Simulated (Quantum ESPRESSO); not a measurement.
# Angle-resolved view of the (100) face of fcc Cu (8-atom slab), part 5 of 5

How far below the vacuum do the levels of the (100) face of fcc Cu (8-atom slab) lie, and where along the normal do they sit?

From the literature, measured:
- Work function, clean Cu(100) surface: 4.65 eV (UPS (He I) secondary electron cut-off, normal emission; single crystal cleaned by Ar+ bombardment and annealing in UHV). “Self-assembly of the chiral donor-acceptor molecule DCzDCN on Cu(100)”, 2023, arxiv:2310.19534.
- Work function, bare Cu(100) surface: 4.73 eV (clean single crystal surface, literature value; cited literature value, quoted in passing; measurement method and temperature not given). Quoted in “Contrasting Mechanisms for Photodissociation of Methyl Halides Adsorbed on Thin Films of C6H6 and C6F6”, 2021, arxiv:2101.10381.

Quantum ESPRESSO 7.5; DFT, PBEsol, plane waves, ultrasoft GBRV pseudopotentials, scalar-relativistic.

So far, work function, upper face (eV): step 4 (planar potential and vacuum level) 4.65.

## 6. Bands by layer (continued)

A(k,E), middle over k along the path and E. Zero: Fermi level.

Values in eV⁻¹, 12 rows by 16 columns, each cell a mean:
```
0.3 0.6 0.3 0.2 0.2 0.1 0.0 0.0 0.2 0.2 0.1 0.1 0.1 0.0 0.6 0.4
0.5 0.7 0.2 0.2 0.1 0.3 0.1 0.2 0.2 0.3 0.1 0.0 0.0 0.5 0.7 0.5
0.9 0.3 0.3 0.2 0.3 0.1 0.3 0.2 0.2 0.2 0.4 0.0 0.2 1.0 0.9 1.1
0.1 0.4 0.4 0.3 0.3 0.3 0.1 0.2 0.3 0.3 0.6 0.2 1.5 1.5 0.5 0.1
0.1 0.5 0.4 0.6 0.4 0.4 0.5 0.4 0.4 0.3 0.7 2.6 1.4 0.2 0.1 0.1
5.5 4.8 3.4 2.3 2.6 3.2 4.1 3.7 3.0 3.4 3.7 2.8 2.6 3.2 4.3 5.5
2.2 3.0 4.0 5.2 6.0 6.6 5.9 6.2 6.3 4.9 4.2 4.0 4.0 3.3 3.3 2.2
1.7 2.0 3.4 5.1 4.0 2.8 2.9 2.7 3.3 4.7 5.4 5.5 5.1 3.8 2.0 1.7
4.4 4.6 3.8 1.9 2.0 1.7 1.4 1.6 1.9 1.5 1.1 0.7 2.0 4.2 4.8 4.4
1.1 0.8 0.9 0.6 0.4 0.8 0.9 0.9 0.5 0.8 1.7 2.5 1.3 0.2 0.6 1.1
0.0 0.0 0.2 0.7 0.5 0.4 0.2 0.3 0.5 0.6 0.5 0.1 0.0 0.0 0.0 0.0
0.0 0.0 0.0 0.4 0.5 0.3 0.4 0.4 0.4 0.6 0.0 0.0 0.0 0.0 0.0 0.0
```
Columns: k along the path (Å⁻¹) from 0 to 4.20; rows upwards: E (eV) from -7.7 to 3.7.

Peaks of A(k,E) at the labelled points: for each region the eleven nearest the zero at most, each over 6 % of that point's highest, and the highest may be left out; weight and spread sum the levels within three half widths or 0.3 eV, so near peaks share levels. Peaks of the spectral function, the first 40 of 99 rows:

```csv
point,weight on,E (eV),A (1/eV),weight near the peak,rms spread of levels (eV)
M,total,-3.94,15.1,6,0.152
M,total,-3.7,13.63,4,0.118
M,total,-3.14,13.25,2,0
M,total,-2.56,13.43,2,0
M,total,-2.12,15.12,6,0.099
M,total,-1.92,22.82,8,0.152
M,total,-1.68,19.63,16,0.173
M,total,-1.52,47.26,12,0.074
M,total,-1.08,13.59,2,0
M,total,1.6,12.74,2,0
M,total,2.52,12.73,2,0
M,top,-3.92,5.886,1.906,0.139
M,top,-3.7,3.464,1.333,0.114
M,top,-3.14,3.074,0.461,0
M,top,-2.56,3.748,0.563,0
M,top,-2.12,2.207,1.464,0.078
M,top,-1.92,6.839,2.001,0.132
M,top,-1.68,5.41,3.973,0.167
M,top,-1.54,12.93,2.745,0.061
M,top,-1.08,6.474,1,0
M,top,1.6,1.973,0.308,0
M,top,2.52,4.144,0.652,0
M,middle,-4.42,11.95,2.9,0.047
M,middle,-4.06,5.573,0.971,0.053
M,middle,-3.7,5.817,1.089,0.092
M,middle,-3.14,4.642,0.7,0
M,middle,-2.56,4.447,0.655,0
M,middle,-2.12,8.087,2.285,0.105
M,middle,-1.9,6.792,3.055,0.168
M,middle,-1.68,6.89,5.923,0.17
M,middle,-1.48,20.77,4.794,0.08
M,middle,1.6,6.798,1.07,0
M,middle,2.52,2.573,0.401,0
Γ,total,-3.48,7.463,2,0.135
Γ,total,-3.2,9.667,8,0.168
Γ,total,-2.96,26.2,9,0.155
Γ,total,-2.7,15.7,9,0.218
Γ,total,-2.44,20.81,10,0.187
Γ,total,-2.06,28.2,11,0.15
Γ,total,-1.74,22.27,10,0.169
```

States with weight above 0.08 nearest the zero at M of the zone, within the window kept, -8.0 to 3.9 eV (levels that the program groups as degenerate share a row):

```csv
E (eV),"weight, total","weight, top","weight, middle"
-1.94,2.00,0.68,0.53
-1.89,2.00,0.55,0.60
-1.69,2.00,0.54,0.77
-1.57,2.00,0.74,0.34
-1.54,2.00,1.00,0.00
-1.52,2.00,0.46,0.80
-1.49,2.00,0.00,0.89
-1.46,2.00,0.00,2.00
-1.09,2.00,1.00,0.00
1.60,2.00,0.31,1.07
```

States with weight above 0.08 nearest the zero at Γ of the zone, within the window kept, -8.0 to 3.9 eV (levels that the program groups as degenerate share a row):

```csv
E (eV),"weight, total","weight, top","weight, middle"
-1.85,1.00,0.31,0.28
-1.78,1.00,0.09,0.48
-1.74,2.00,0.48,0.92
-1.66,1.00,0.04,0.76
-1.50,2.00,0.84,0.20
-1.45,2.00,0.97,0.03
-1.42,2.00,0.56,0.67
-0.63,1.00,0.29,0.40
0.78,1.00,0.41,0.08
1.58,1.00,0.29,0.32
```

States with weight above 0.08 nearest the zero at X of the zone, within the window kept, -8.0 to 3.9 eV (levels that the program groups as degenerate share a row):

```csv
E (eV),"weight, total","weight, top","weight, middle"
-2.34,2.00,0.55,0.80
-2.03,2.00,0.26,1.00
-1.78,2.00,0.40,1.00
-1.73,2.00,0.49,0.72
-1.59,2.00,0.69,0.45
-1.50,2.00,0.80,0.28
-0.79,2.00,0.29,1.05
-0.44,2.00,0.30,1.19
-0.31,2.00,0.54,0.51
-0.11,2.00,1.00,0.00
```

## 7. Summary of results

| Quantity | Value |
| --- | --- |
| work function | 4.65 eV |
| Cu 3d centre of the filled part above −10 eV, from the plotted curve, middle | -2.81 eV |
| Cu 3d centre of the filled part above −10 eV, from the plotted curve, layer 1 | -2.39 eV |
| Cu 3d centre of the filled part above −10 eV, from the plotted curve, layer 3 | -2.85 eV |

In words: The Fermi level of the (100) face of fcc Cu (8-atom slab) lies 4.65 eV below the vacuum. Only the strongest levels a point were stored, too few to count surface states. At 21.2 eV the valence spectrum has its highest listed peak within 10.8 eV at 1.9 eV (Cu 3d). At 1486.7 eV the valence spectrum has its highest listed peak within 10.9 eV at 1.9 eV (Cu 3d). The shell named is the one with most of the intensity, cross sections included, not always the one with most states there. In the main run, from 1486.7 eV towards hard X-rays the Cu 4s share grows by 25 points, as its cross section falls more slowly with photon energy than those of the shells it gains on. Against experiment, the work function is 4.65 eV here and 4.65 eV measured (“Self-assembly of the chiral donor-acceptor molecule DCzDCN on Cu(100)”, 2023, arxiv:2310.19534), alike to 0.05 eV. Papers on this face give 4.65 to 4.73 eV, so a single measurement carries that much doubt. Small or evenly spaced maxima in the DOS and spectra can be ripples of the k-mesh or the slab's few quantum-well levels. The slab's own atoms span 12.2 Å, so bulk bands appear as a few quantum-well levels, and states of the two faces can mix.

Measured cost of this study's runs, whether or not they are used above (PBEsol, Cu, 8 atoms, cutoff 544.2 eV), on shared hosts:

| program | run | k-mesh | hardware | wall time |
| --- | --- | --- | --- | --- |
| Quantum ESPRESSO's pw.x | relaxation of atoms | 12×12×1 | 4 MPI ranks of Intel Xeon Platinum 8488C (Sapphire Rapids) | 22 min |
| Quantum ESPRESSO's pw.x | SCF | 14×14×1 | 4 MPI ranks of Intel Xeon Platinum 8488C (Sapphire Rapids) | 1.7 min |
| Quantum ESPRESSO's pp.x and average.x | post-processing | 14×14×1 | 1 thread of Intel Xeon Platinum 8488C (Sapphire Rapids) | 3.3 s |
| Quantum ESPRESSO's projwfc.x | projections | 14×14×1 | 4 MPI ranks of Intel Xeon Platinum 8488C (Sapphire Rapids) | 3.5 s |
| Quantum ESPRESSO's pw.x | bands at fixed density | – | 4 MPI ranks of Intel Xeon Platinum 8488C (Sapphire Rapids) | 61 s |

Each time is that of one step. Some steps read the files of earlier runs, which need not all be listed here.

[Logs are printed without paths, hosts, clocks, repeated set-up lines and the standing remarks that a program may print on its own settings, such as how far it seeks lower states.]

[Hosts, paths, dates, database ids (printed as entryN), source tags and the programs' standing remarks are cut or masked in the printed files.]

[Maps of the electrostatic potential energy from the unnamed code leave out the sawtooth potential of an applied field or a dipole correction, so their vacuum need not be flat; work functions include it.]
